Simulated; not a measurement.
## A hole started on one V atom in VClO (Pmmn)

Aim: find out whether an added hole stays on one V atom in VClO (Pmmn) by distorting the lattice there, how its energy compares with the band edge, and how the answer depends on the level of theory. The model is a cell of 48 host atoms.

Method: plane-wave PAW DFT, PBEsol+U; relaxation of all atoms of a supercell at fixed charge in a uniform background; PAW set soft_1.

### 1. The structure

The cell holds 48 atoms: 16 V, 16 Cl and 16 O. Its edges and angles: a = 10.077 Å, b = 10.077 Å, c = 8.349 Å, α = 90.0°, β = 90.0°, γ = 82.7°. It derives from VClO (space group Pmmn). Nearest the centre at fractional (0.375, 0.625, 0.110): V14 at 0.00 Å, O47 at 1.88 Å, O24 at 1.88 Å, O22 at 1.99 Å, O45 at 1.99 Å, Cl20 at 2.38 Å, Cl43 at 2.38 Å, V15 at 3.12 Å. The cell carries charge +1.

The host's dielectric constants go in as inputs: (4.61, 3.97, 3.24) for the electrons alone, (9.13, 9.05, 3.93) with the ions, from a response run on this crystal (DFPT, PBEsol+U) at that run's own cell.

The cell's shortest repeat is 8.3 Å.

The centre named in tables marks the trial (one V atom), and distances without another origin count from it. The distances above are those of the displaced start. The host is magnetic; its moments were started antiferromagnetic in the unit cell, high spin, and no other order was tried. Moments below are changes from the cell without the carrier.

### 2. Relaxation with the hole, PBEsol+U (5 eV)

A Hubbard term on the orbitals that would hold the carrier penalises fractional filling; its size is not known beforehand, so several values are tried from the same distorted start. U acts on V d 5.0 eV, through orthogonalised atomic orbitals. A carrier doesn't trap itself from the perfect lattice, where equivalent sites compete, so the atoms around the trial site start displaced and the site's starting moment is changed by the carrier's spin. The total moment is locked to the host's, changed by one carrier.

qp1_M-1_trap.U5relax/input.yaml reads:

```yaml
crystal:
  lattice:
    - [6.65694836, 7.56533007, 0.0]
    - [-6.65694836, 7.56533007, 0.0]
    - [0.0, 0.0, 8.3486129]
  atoms:
    - { symbol: V, position: [0.125, 0.375, 0.109837], spin: 2.0 }
    - { symbol: V, position: [0.375, 0.125, 0.109837], spin: 2.0 }
    - { symbol: V, position: [0.125, 0.125, 0.890163], spin: -2.0 }
    - { symbol: V, position: [0.375, 0.375, 0.890163], spin: -2.0 }
    - { symbol: Cl, position: [0.0, 0.25, 0.686395] }
    - { symbol: Cl, position: [0.25, 0.0, 0.686395] }
    - { symbol: Cl, position: [0.0, 0.0, 0.313605] }
    - { symbol: Cl, position: [0.25, 0.25, 0.313605] }
    - { symbol: O, position: [0.0, 0.0, 0.959243] }
    - { symbol: O, position: [0.25, 0.25, 0.959243] }
    - { symbol: O, position: [0.0, 0.25, 0.040757] }
    - { symbol: O, position: [0.25, 0.0, 0.040757] }
    - { symbol: V, position: [0.125, 0.875, 0.109837], spin: 2.0 }
    - { symbol: V, position: [0.375, 0.625, 0.109837], spin: 1.0 }
    - { symbol: V, position: [0.125, 0.625, 0.890163], spin: -2.0 }
    - { symbol: V, position: [0.375, 0.875, 0.890163], spin: -2.0 }
    - { symbol: Cl, position: [0.0, 0.75, 0.686395] }
    - { symbol: Cl, position: [0.25, 0.5, 0.686395] }
    - { symbol: Cl, position: [0.0, 0.5, 0.313605] }
    - { symbol: Cl, position: [0.25, 0.75, 0.313605] }
    - { symbol: O, position: [0.0, 0.5, 0.959243] }
    - { symbol: O, position: [0.256009, 0.743991, 0.96655] }
    - { symbol: O, position: [0.0, 0.75, 0.040757] }
    - { symbol: O, position: [0.256345, 0.506345, 0.04435] }
    - { symbol: V, position: [0.625, 0.375, 0.109837], spin: 2.0 }
    - { symbol: V, position: [0.875, 0.125, 0.109837], spin: 2.0 }
    - { symbol: V, position: [0.625, 0.125, 0.890163], spin: -2.0 }
    - { symbol: V, position: [0.875, 0.375, 0.890163], spin: -2.0 }
    - { symbol: Cl, position: [0.5, 0.25, 0.686395] }
    - { symbol: Cl, position: [0.75, 0.0, 0.686395] }
    - { symbol: Cl, position: [0.5, 0.0, 0.313605] }
    - { symbol: Cl, position: [0.75, 0.25, 0.313605] }
    - { symbol: O, position: [0.5, 0.0, 0.959243] }
    - { symbol: O, position: [0.75, 0.25, 0.959243] }
    - { symbol: O, position: [0.5, 0.25, 0.040757] }
    - { symbol: O, position: [0.75, 0.0, 0.040757] }
    - { symbol: V, position: [0.625, 0.875, 0.109837], spin: 2.0 }
    - { symbol: V, position: [0.875, 0.625, 0.109837], spin: 2.0 }
    - { symbol: V, position: [0.625, 0.625, 0.890163], spin: -2.0 }
    - { symbol: V, position: [0.875, 0.875, 0.890163], spin: -2.0 }
    - { symbol: Cl, position: [0.5, 0.75, 0.686395] }
    - { symbol: Cl, position: [0.75, 0.5, 0.686395] }
    - { symbol: Cl, position: [0.5, 0.5, 0.313605] }
    - { symbol: Cl, position: [0.75, 0.75, 0.313605] }
    - { symbol: O, position: [0.493991, 0.506009, 0.96655] }
    - { symbol: O, position: [0.75, 0.75, 0.959243] }
    - { symbol: O, position: [0.493655, 0.743655, 0.04435] }
    - { symbol: O, position: [0.75, 0.5, 0.040757] }
  host:
    repeats: [2, 2, 1]
    atoms:
      - { symbol: V, position: [0.25, 0.75, 0.109837], spin: 2.0 }
      - { symbol: V, position: [0.75, 0.25, 0.109837], spin: 2.0 }
      # ... 10 more atoms of the perfect host
total_charge: 1
basis:
  ecutwfc: 420
  xc_grid: 2
hamiltonian:
  xc: pbesol
  hubbard:
    sites: [{ species: V, l: d, u_eff: 5.0 }]
    projectors: ortho-atomic
  pseudopotentials: { kind: paw, paw: { folder: soft_1 }, xc_functional: pbe }
kpoints:
  mp_grid: { grid: [1, 1, 1] }
magnetization:
  spin_polarized: true
  initial_magnetization: -1
  spin_locking: { lock_magnetization: hard }
scf:
  occupations: { method: fixed }
  max_iter: 80
output:
  forces: true
  charged_corrections:
    epsilon: [4.61, 3.97, 3.24]
    static_epsilon: [9.13, 9.05, 3.93]
    defect_position: [0.375, 0.625, 0.109837]
relax:
  f_tol: 0.025
  max_steps: 60
  random_displacement: { amplitude: 0.02, seed: 6396 }
checkpoint:
  write: "../qp1_M-1_trap.U5relax.run"
  compress: false
  write_wavefunctions: true
  write_every: 100000
```

Launch:

```bash
$ dft run input.yaml --threads 4 --pin off --max-ram 9420MiB --backend cpu --events-out ev --progress --plain --runs-dir out
```

Numbers of over 12 decimals in the logs are rounded to 6 here.

Log:

```text
[... repeated set-up lines and file paths are left out, and long positions are rounded to six places ...]
Engine: dft, aarch64-unknown-linux-gnu
Pseudopotentials: kind: paw
Pseudopotential: V, paw, valence charge 13, recommended cutoff 420 eV (normal), soft_1/V.paw
Pseudopotential: Cl, paw, valence charge 7, recommended cutoff 420 eV (normal), soft_1/Cl.paw
Pseudopotential: O, paw, valence charge 6, recommended cutoff 420 eV (normal), soft_1/O.paw
Functional definition: PBEsol
  exchange = pbesol_x
  correlation = pbesol_c
Crystal: 48 atoms, lattice volume = 840.906 Å³
Basis set: ecut = 420 eV, 16437 PW (Γ), exchange–correlation on 144×144×120 points (8 copies of the dense FFT grid, shifted against one another)
Bands: 256, of which v1, the nominal top of the filled ones, is band 208 counted from 1 (207 counted from 0)
Symmetry: 1 space group operations
k-points: 1
Non-local potential: V, projectors of the file, l = 0: 3, l = 1: 2, l = 2: 3, l = 3: 1
Non-local potential: Cl, projectors of the file, l = 0: 2, l = 1: 2, l = 2: 1
Non-local potential: O, projectors of the file, l = 0: 2, l = 1: 2, l = 2: 1
PAW form: soft (Blöchl's): semilocal exchange-correlation on the pseudo side does not see the compensation charge
PAW frozen core: V, regenerated for the run's functional, and the local potential with it (the file was generated under x = pbe(κ = 0.804, μ = 0.219515), c = pbe(β = 0.066725))
PAW frozen core: Cl, regenerated for the run's functional, and the local potential with it (the file was generated under x = pbe(κ = 0.804, μ = 0.219515), c = pbe(β = 0.066725))
PAW frozen core: O, regenerated for the run's functional, and the local potential with it (the file was generated under x = pbe(κ = 0.804, μ = 0.219515), c = pbe(β = 0.066725))
PAW one-centre angular grid: V, 590 points (default); XC on 64 Gauss nodes
PAW one-centre angular grid: Cl, 110 points (default); XC on 64 Gauss nodes
PAW one-centre angular grid: O, 110 points (default); XC on 64 Gauss nodes
Initial density: superposition of atomic densities (chi_scale 0.1, normalization cell, long waves kept (reshape's long-wave potential 0.60 eV rms))
Starting moments: Σ|m| = 31 μB on 16 of 48 sites
Initial wavefunctions: pseudopotential atomic-orbital guess
Functional: x = pbesol(κ = 0.804, μ = 0.123457), c = pbesol(β = 0.046)
SCF iter   1: F=—  HF=-72177.094993 eV  |F-HF|=—  |Δ(HF+E_count)|=         —  Δρ=1.30e-1 (↑1.30e-1 ↓1.29e-1)  dr2=1.33e3  dr2_m=2.52e1  M=-1.000 μB ∫|m|=61.719 μB  β_m=0.30  ethr=3.10e-3  ⟨swp⟩=5.0  Hψ=1627  notcnv=0  defer=82
preconditioner: auto → Resta (q_TF=auto, 2.425 Å⁻¹)  ε∞=9.0  [insulator: Δε(μ)=0.036 eV  Ē_g=7.689 eV  n_scr=198 (ndim 8)  ℏωp=21.7 eV  f_vac=0.127  ε∞_Penn≈9.0]
spin=Collinear: Resta preconditioning applied to the charge; magnetization (m = ρ↑ − ρ↓) channel mixes plain (no charge-response kernel on spin).
SCF iter   2: F=—  HF=-72103.208797 eV  |F-HF|=—  |Δ(HF+E_count)|=    7.39e1  Δρ=4.77e-2 (↑4.77e-2 ↓4.18e-2)  dr2=5.25e1  dr2_m=5.31e0  M=-1.000 μB ∫|m|=37.432 μB  β_m=0.28  ethr=3.10e-3  ⟨swp⟩=4.0  Hψ=1170  notcnv=0  defer=87
SCF iter   3: F=—  HF=-72102.239588 eV  |F-HF|=—  |Δ(HF+E_count)|=   9.69e-1  Δρ=4.48e-2 (↑4.48e-2 ↓2.88e-2)  dr2=3.49e1  dr2_m=5.20e0  M=-1.000 μB ∫|m|=38.349 μB  β_m=0.38  ethr=3.10e-3  ⟨swp⟩=2.5  Hψ=990  notcnv=0  defer=85
SCF iter   4: F=—  HF=-72106.482030 eV  |F-HF|=—  |Δ(HF+E_count)|=    4.24e0  Δρ=3.69e-2 (↑3.69e-2 ↓2.42e-2)  dr2=3.09e1  dr2_m=2.96e0  M=-1.000 μB ∫|m|=37.677 μB  β_m=0.33  ethr=3.10e-3  ⟨swp⟩=2.0  Hψ=965  notcnv=0  defer=84
SCF iter   5: F=—  HF=-72112.727662 eV  |F-HF|=—  |Δ(HF+E_count)|=    6.25e0  Δρ=1.42e-2 (↑1.42e-2 ↓9.95e-3)  dr2=3.42e0  dr2_m=5.42e-1  M=-1.000 μB ∫|m|=36.000 μB  β_m=0.43  ethr=3.10e-3  ⟨swp⟩=2.5  Hψ=931  notcnv=0  defer=82
SCF iter   6: F=—  HF=-72114.763855 eV  |F-HF|=—  |Δ(HF+E_count)|=    2.04e0  Δρ=8.48e-3 (↑8.48e-3 ↓4.72e-3)  dr2=1.11e0  dr2_m=1.77e-1  M=-1.000 μB ∫|m|=34.515 μB  β_m=0.54  ethr=8.25e-4  ⟨swp⟩=2.5  Hψ=902  notcnv=0  defer=88
SCF iter   7: F=—  HF=-72115.189398 eV  |F-HF|=—  |Δ(HF+E_count)|=   4.26e-1  Δρ=5.56e-3 (↑5.56e-3 ↓2.97e-3)  dr2=5.14e-1  dr2_m=8.23e-2  M=-1.000 μB ∫|m|=33.760 μB  β_m=0.69  ethr=2.66e-4  ⟨swp⟩=2.5  Hψ=830  notcnv=0  defer=92
SCF iter   8: F=—  HF=-72115.407914 eV  |F-HF|=—  |Δ(HF+E_count)|=   2.19e-1  Δρ=4.06e-3 (↑4.06e-3 ↓1.28e-3)  dr2=2.87e-1  dr2_m=3.39e-2  M=-1.000 μB ∫|m|=33.172 μB  β_m=0.75  ethr=1.24e-4  ⟨swp⟩=3.5  Hψ=894  notcnv=0  defer=93
SCF iter   9: F=—  HF=-72115.452946 eV  |F-HF|=—  |Δ(HF+E_count)|=   4.50e-2  Δρ=2.64e-3 (↑2.64e-3 ↓1.10e-3)  dr2=1.11e-1  dr2_m=1.69e-2  M=-1.000 μB ∫|m|=32.900 μB  β_m=0.84  ethr=6.91e-5  ⟨swp⟩=4.0  Hψ=730  notcnv=0  defer=92
SCF iter  10: F=—  HF=-72115.467742 eV  |F-HF|=—  |Δ(HF+E_count)|=   1.48e-2  Δρ=1.78e-3 (↑1.78e-3 ↓5.86e-4)  dr2=5.35e-2  dr2_m=6.45e-3  M=-1.000 μB ∫|m|=32.899 μB  β_m=0.86  ethr=2.67e-5  ⟨swp⟩=2.5  Hψ=744  notcnv=0  defer=93
SCF iter  11: F=—  HF=-72115.473021 eV  |F-HF|=—  |Δ(HF+E_count)|=   5.28e-3  Δρ=1.07e-3 (↑1.07e-3 ↓3.03e-4)  dr2=1.88e-2  dr2_m=2.40e-3  M=-1.000 μB ∫|m|=32.851 μB  β_m=0.93  ethr=1.29e-5  ⟨swp⟩=3.0  Hψ=661  notcnv=0  defer=93
SCF iter  12: F=—  HF=-72115.476197 eV  |F-HF|=—  |Δ(HF+E_count)|=   3.18e-3  Δρ=5.27e-4 (↑5.27e-4 ↓3.69e-4)  dr2=4.42e-3  dr2_m=5.45e-4  M=-1.000 μB ∫|m|=32.837 μB  β_m=0.95  ethr=4.53e-6  ⟨swp⟩=3.5  Hψ=828  notcnv=0  defer=93
SCF iter  13: F=—  HF=-72115.480891 eV  |F-HF|=—  |Δ(HF+E_count)|=   4.69e-3  Δρ=3.46e-4 (↑3.46e-4 ↓2.03e-4)  dr2=1.88e-3  dr2_m=1.73e-4  M=-1.000 μB ∫|m|=32.854 μB  β_m=0.98  ethr=1.07e-6  ⟨swp⟩=2.0  Hψ=915  notcnv=0  defer=93
SCF iter  14: F=—  HF=-72115.484735 eV  |F-HF|=—  |Δ(HF+E_count)|=   3.84e-3  Δρ=3.87e-4 (↑3.87e-4 ↓2.91e-4)  dr2=3.10e-3  dr2_m=1.14e-4  M=-1.000 μB ∫|m|=32.851 μB  β_m=0.96  ethr=4.53e-7  ⟨swp⟩=3.0  Hψ=958  notcnv=0  defer=93
SCF iter  15: F=—  HF=-72115.487553 eV  |F-HF|=—  |Δ(HF+E_count)|=   2.82e-3  Δρ=2.45e-4 (↑2.45e-4 ↓2.24e-4)  dr2=1.37e-3  dr2_m=6.33e-5  M=-1.000 μB ∫|m|=32.845 μB  β_m=0.92  ethr=4.53e-7  ⟨swp⟩=2.0  Hψ=919  notcnv=0  defer=93
SCF iter  16: F=—  HF=-72115.489555 eV  |F-HF|=—  |Δ(HF+E_count)|=   2.00e-3  Δρ=1.89e-4 (↑1.89e-4 ↓1.63e-4)  dr2=7.69e-4  dr2_m=3.89e-5  M=-1.000 μB ∫|m|=32.839 μB  β_m=0.93  ethr=3.29e-7  ⟨swp⟩=2.5  Hψ=946  notcnv=0  defer=93
SCF iter  17: F=—  HF=-72115.490794 eV  |F-HF|=—  |Δ(HF+E_count)|=   1.24e-3  Δρ=1.56e-4 (↑1.56e-4 ↓1.31e-4)  dr2=5.12e-4  dr2_m=2.18e-5  M=-1.000 μB ∫|m|=32.838 μB  β_m=0.90  ethr=1.85e-7  ⟨swp⟩=3.0  Hψ=883  notcnv=0  defer=93
[...]
SCF iter   2: F=—  HF=-72115.785541 eV  |F-HF|=—  |Δ(HF+E_count)|=   1.41e-3  Δρ=8.00e-5 (↑8.00e-5 ↓7.70e-5)  dr2=4.05e-5  dr2_m=2.45e-5  M=-1.000 μB ∫|m|=32.895 μB  β_m=0.63  ethr=2.12e-8  ⟨swp⟩=2.0  Hψ=567  notcnv=0  defer=85
SCF iter   3: F=—  HF=-72115.785565 eV  |F-HF|=—  |Δ(HF+E_count)|=   2.45e-5  Δρ=1.88e-5 (↑1.88e-5 ↓1.69e-5)  dr2=7.84e-6  dr2_m=3.65e-7  M=-1.000 μB ∫|m|=32.895 μB  β_m=0.57  ethr=9.76e-9  ⟨swp⟩=2.0  Hψ=842  notcnv=0  defer=85
SCF iter   4: F=—  HF=-72115.785565 eV  |F-HF|=—  |Δ(HF+E_count)|=   3.10e-7  Δρ=6.28e-6 (↑6.28e-6 ↓5.99e-6)  dr2=6.06e-7  dr2_m=9.50e-8  M=-1.000 μB ∫|m|=32.895 μB  β_m=0.79  ethr=1.89e-9  ⟨swp⟩=2.0  Hψ=713  notcnv=0  defer=85
SCF iter   5: F=—  HF=-72115.785566 eV  |F-HF|=—  |Δ(HF+E_count)|=   1.09e-6  Δρ=6.24e-6 (↑6.24e-6 ↓4.53e-6)  dr2=6.06e-7  dr2_m=6.95e-8  M=-1.000 μB ∫|m|=32.895 μB  β_m=0.89  ethr=1.46e-10  ⟨swp⟩=2.5  Hψ=843  notcnv=0  defer=85
SCF iter   6: F=—  HF=-72115.785567 eV  |F-HF|=—  |Δ(HF+E_count)|=   1.16e-6  Δρ=6.24e-6 (↑6.24e-6 ↓4.93e-6)  dr2=7.72e-7  dr2_m=4.62e-8  M=-1.000 μB ∫|m|=32.895 μB  β_m=0.95  ethr=1.46e-10  ⟨swp⟩=2.5  Hψ=843  notcnv=0  defer=85
SCF iter   7: F=—  HF=-72115.785568 eV  |F-HF|=—  |Δ(HF+E_count)|=   8.99e-7  Δρ=4.83e-6 (↑4.83e-6 ↓3.77e-6)  dr2=4.26e-7  dr2_m=3.01e-8  M=-1.000 μB ∫|m|=32.895 μB  β_m=0.97  ethr=1.46e-10  ⟨swp⟩=3.0  Hψ=844  notcnv=0  defer=85
SCF iter   8: F=—  HF=-72115.785569 eV  |F-HF|=—  |Δ(HF+E_count)|=   8.23e-7  Δρ=4.64e-6 (↑4.64e-6 ↓3.91e-6)  dr2=4.08e-7  dr2_m=2.01e-8  M=-1.000 μB ∫|m|=32.895 μB  β_m=0.97  ethr=1.03e-10  ⟨swp⟩=3.0  Hψ=957  notcnv=0  defer=85
SCF iter   9: F=—  HF=-72115.785570 eV  |F-HF|=—  |Δ(HF+E_count)|=   6.65e-7  Δρ=2.52e-6 (↑2.52e-6 ↓2.34e-6)  dr2=1.08e-7  dr2_m=1.28e-8  M=-1.000 μB ∫|m|=32.895 μB  β_m=0.98  ethr=9.84e-11  ⟨swp⟩=2.5  Hψ=952  notcnv=0  defer=85
SCF iter  10: F=—  HF=-72115.785570 eV  |F-HF|=—  |Δ(HF+E_count)|=   3.28e-7  Δρ=2.28e-6 (↑2.28e-6 ↓2.07e-6)  dr2=1.02e-7  dr2_m=8.42e-9  M=-1.000 μB ∫|m|=32.895 μB  β_m=0.99  ethr=2.41e-11  ⟨swp⟩=4.0  Hψ=1562  notcnv=0
SCF iter  11: F=-72115.785570 eV  HF=-72115.785570 eV  |F-HF|=3.49e-9  |Δ(HF+E_count)|=   2.88e-7  Δρ=1.40e-6 (↑1.40e-6 ↓1.22e-6)  dr2=3.00e-8  dr2_m=3.20e-9  M=-1.000 μB ∫|m|=32.895 μB  ethr=2.41e-11  ⟨swp⟩=4.0  Hψ=1573  notcnv=0
SCF 7 converged in 11 iterations: F = -72115.785570 eV  dr2 = 3.00e-8
relax step   7: F+E_penalty+E_count = -72115.78557028 eV  Δ(F+E_penalty+E_count) = -1.366e-4 eV  max|allowed force component| = 1.677e-2 eV/Å  Δτ_max = 0.0021 Å  (11 SCF iters, accepted)
NSCF: frozen V_eff on 1 k-points
the band table was solved once a step of the walk had ended and its energy, with any forces and stress, was formed, with the checks that follow a solve (1781 applications of the Hamiltonian). They found nothing against the state; [...]
SCF converged after 11 iterations
Stability checked in part: among states of this total moment the steps that led to this state did not find it unstable. No probe was made; neither looks for a lower state of another moment (fixed_total_moment; see scf.lower_state_search)
Magnetization: -1.0000 μB (207.0000 up, 208.0000 down)
Absolute magnetization: 32.9580 μB (∫|ρ↑−ρ↓|, with the PAW one-centre terms)
Spin contamination: 15.1962 ħ² per cell (⟨S²⟩ above its minimum at these occupations)
Per-site moments (μB) at R_I (Å): [(1.535444, 0.811334), (1.553146, 0.820088), (-1.549676, 0.818904), [... 45 left out ...]
Free energy (F): -72115.785570 eV
Harris-Foulkes:  -72115.785570 eV  (|F-HF|=3.49e-9)
Internal energy: -72115.785570 eV  (E = F + TS)
E sigma→0 (E₀):  -72115.785570 eV
Fermi energy:    4.811390 (↑ 4.804645, ↓ 4.811390) eV
--- Per-component energies (eV) ---
  E_band       = -5211.301764
  E_kinetic    = 9812.988068
  E_local      = -58454.496383  (includes V_loc(G=0)·N_el)
  E_nonlocal   = 2641.784545
  E_hartree    = 25255.199396
  E_xc         = -4634.113490
  E_vxc        = -5593.133512  (∫ρ·V_xc dr)
  E_hubbard    = 40.826891  (on-site DFT+U / exact-exchange correction)
  E_vhub       = -45.519922  (the Hubbard potential's part of the band-sum identity)
  E_paw        = -30340.294055  (= ΣΔE_a)
  E_vpaw       = -4083.350208  (= ΣTr[D̂ρ^β])
  E_aug_tail   = 0.029915  (compensation charges beyond the density's cutoff)
  E_ewald      = -16441.924850
  E_core_change = 4.214391  (= ΣΔE_core)
  E_smearing   = -0.000000  (= −TS)
  E_closure    = -0.000000  (closes the sum)
  E_deformation_potential = 13.125492  (in the stress; not in F)
  Σ components = -72115.785570   (vs F -72115.785570, Δ=0.00e0)
--- Forces (eV/Å), atoms counted from 1 ---
  atom   1  V      0.00180680    -0.00629374     0.00129902
  atom   2  V     -0.00353910    -0.00172657    -0.00108509
  [... 1 atom left out ...]
  atom   4  V     -0.00006200    -0.00308254    -0.00209120
  [... 9 atoms left out ...]
  atom  14  V      0.00087438    -0.01676736     0.00037468
  atom  15  V      0.00093948    -0.00231975    -0.00241024
  atom  16  V      0.00280051     0.00156614     0.00083494
  [... 3 atoms left out ...]
  atom  20  Cl     0.00413863     0.00188697    -0.00026622
  [... 1 atom left out ...]
  atom  22  O      0.00042243    -0.00039164     0.00350778
  [... 1 atom left out ...]
  atom  24  O      0.00052703     0.01357487     0.00247400
  [... 18 atoms left out ...]
  atom  43  Cl    -0.00388612     0.00249387    -0.00235209
  [... 1 atom left out ...]
  atom  45  O      0.00025298    -0.00000217     0.00394065
  [... 1 atom left out ...]
  atom  47  O     -0.00011236     0.00567850    -0.00572878
  [... 1 atom left out ...]
  max |Σ_I F_I| component: 1.05e-4 eV/Å
--- Charged-cell corrections in eV (Makov–Payne, q = +1.000 e, ε = [9.130, 9.050, 3.930]) ---
  F (periodic)     = -72115.785570  (uncorrected; the corrections below are reported, never added to it)
  E_corr1          = +0.309081  (monopole, q²α_M/2ε̄L, of the cell on which ε is isotropic)
  F Makov-Payne    = -72115.476489  (F + E_corr1; no measured alignment; for a localised charge, not one spread in a band: unchecked)
  no potential alignment in this run, which stands beside a crystal: run the host's input off dft write-host-input, and read the two finished runs by dft place-levels (neither reads a slab, a wire or a sheet, whose cell leaves a vacuum)
--- Band table (eV) ---
  k-point 0 ↑: bands = ["-61.1327", "-59.7697", "-59.7657", "-59.7208", [... 248 left out ...] "10.1344", "10.1680", "10.2062", "10.2087"]
  k-point 0 ↓: bands = ["-60.0513", "-59.7642", "-59.7625", "-59.7614", [... 248 left out ...] "10.0869", "10.1182", "10.1499", "10.1558"]
Occupation matrices written to <dir>
--- The result so far, ahead of a search for a lower minimum behind the relaxation; the run's own can be another ---
--- Relaxed structure (7 steps of the walk, 6 accepted, 0 SCFs on fresh bases) ---
  F+E_penalty+E_count = -72115.78557028 eV   max|allowed force component| = 1.677e-2 eV/Å
  atoms:
    - { symbol: V, position: [0.124639, 0.374801, 0.113641] }
    - { symbol: V, position: [0.374925, 0.125053, 0.112986] }
    [... 1 atom left out ...]
    - { symbol: V, position: [0.376009, 0.372590, 0.887512] }
    [... 9 atoms left out ...]
    - { symbol: V, position: [0.374979, 0.625140, 0.101348] }
    - { symbol: V, position: [0.122447, 0.626167, 0.887523] }
    - { symbol: V, position: [0.373752, 0.877586, 0.887518] }
    [... 3 atoms left out ...]
    - { symbol: Cl, position: [0.255453, 0.744115, 0.306552] }
    [... 1 atom left out ...]
    - { symbol: O, position: [0.251221, 0.748778, 0.957391] }
    [... 1 atom left out ...]
    - { symbol: O, position: [0.255441, 0.505611, 0.049366] }
    [... 18 atoms left out ...]
    - { symbol: Cl, position: [0.493928, 0.505568, 0.306568] }
    [... 1 atom left out ...]
    - { symbol: O, position: [0.498618, 0.501369, 0.957383] }
    [... 1 atom left out ...]
    - { symbol: O, position: [0.494300, 0.744439, 0.049751] }
    [... 49 atoms left out ...]
```

The job ended after 2.8 min (4 threads of Arm Neoverse V1, shared host; peak memory 1.6 GiB).

The steps of the relaxation:

| step | energy less that of the first step (eV) | largest force component (eV/Å) |
| --- | --- | --- |
| 1 | 0.0000 | 0.8114 |
| 2 | -0.2255 | 0.3210 |
| 3 | 0.3419 | 2.5775 |
| 4 | -0.2905 | 0.1052 |
| 5 | -0.2933 | 0.0617 |
| 6 | -0.2939 | 0.0272 |
| 7 | -0.2941 | 0.0168 |

Relaxation step 3 was tried and not accepted.

The atoms that moved most (Å, from the sites as typed, ahead of the random displacement):

| atom | dx | dy | dz | length |
| --- | --- | --- | --- | --- |
| O45 | 0.063 | 0.000 | -0.078 | 0.100 |
| O22 | -0.063 | 0.000 | -0.078 | 0.100 |
| Cl20 | 0.076 | -0.003 | -0.060 | 0.097 |
| Cl43 | -0.077 | -0.003 | -0.060 | 0.097 |
| V14 | 0.000 | 0.001 | -0.072 | 0.072 |
| O47 | 0.000 | 0.011 | 0.044 | 0.045 |
| O24 | 0.000 | -0.012 | 0.041 | 0.042 |
| V16 | -0.025 | 0.010 | -0.023 | 0.035 |

The moves above count from the input, in which the atoms at the trial site were already displaced.

The atoms nearest to the centre after the run:

| atom | distance (Å) |
| --- | --- |
| V14 | 0.071 |
| O47 | 1.875 |
| O24 | 1.877 |
| O45 | 2.081 |
| O22 | 2.082 |
| Cl43 | 2.284 |
| Cl20 | 2.285 |
| V39 | 3.148 |
| V4 | 3.148 |
| V15 | 3.149 |
| V16 | 3.149 |

Largest changes of the moments: -0.72 μB on V14, -0.03 μB on O47 and -0.03 μB on O24. The sizes of all changes add to about 0.9 μB, shared by 1.6 atoms in effect, 89 % of it within 3.2 Å of the largest: the carrier is localised at or next to the trial site.

[end of part 1 of 3]

[Logs are printed without paths, hosts, clocks, repeated set-up lines and the standing remarks that a program may print on its own settings, such as how far it seeks lower states.]

[Hosts, paths, dates, database ids (printed as entryN), source tags and the programs' standing remarks are cut or masked in the printed files.]

[For some hosts the program warned that the k-mesh of the response run may be too coarse for force constants and the static dielectric constant; such warnings are not shown here.]
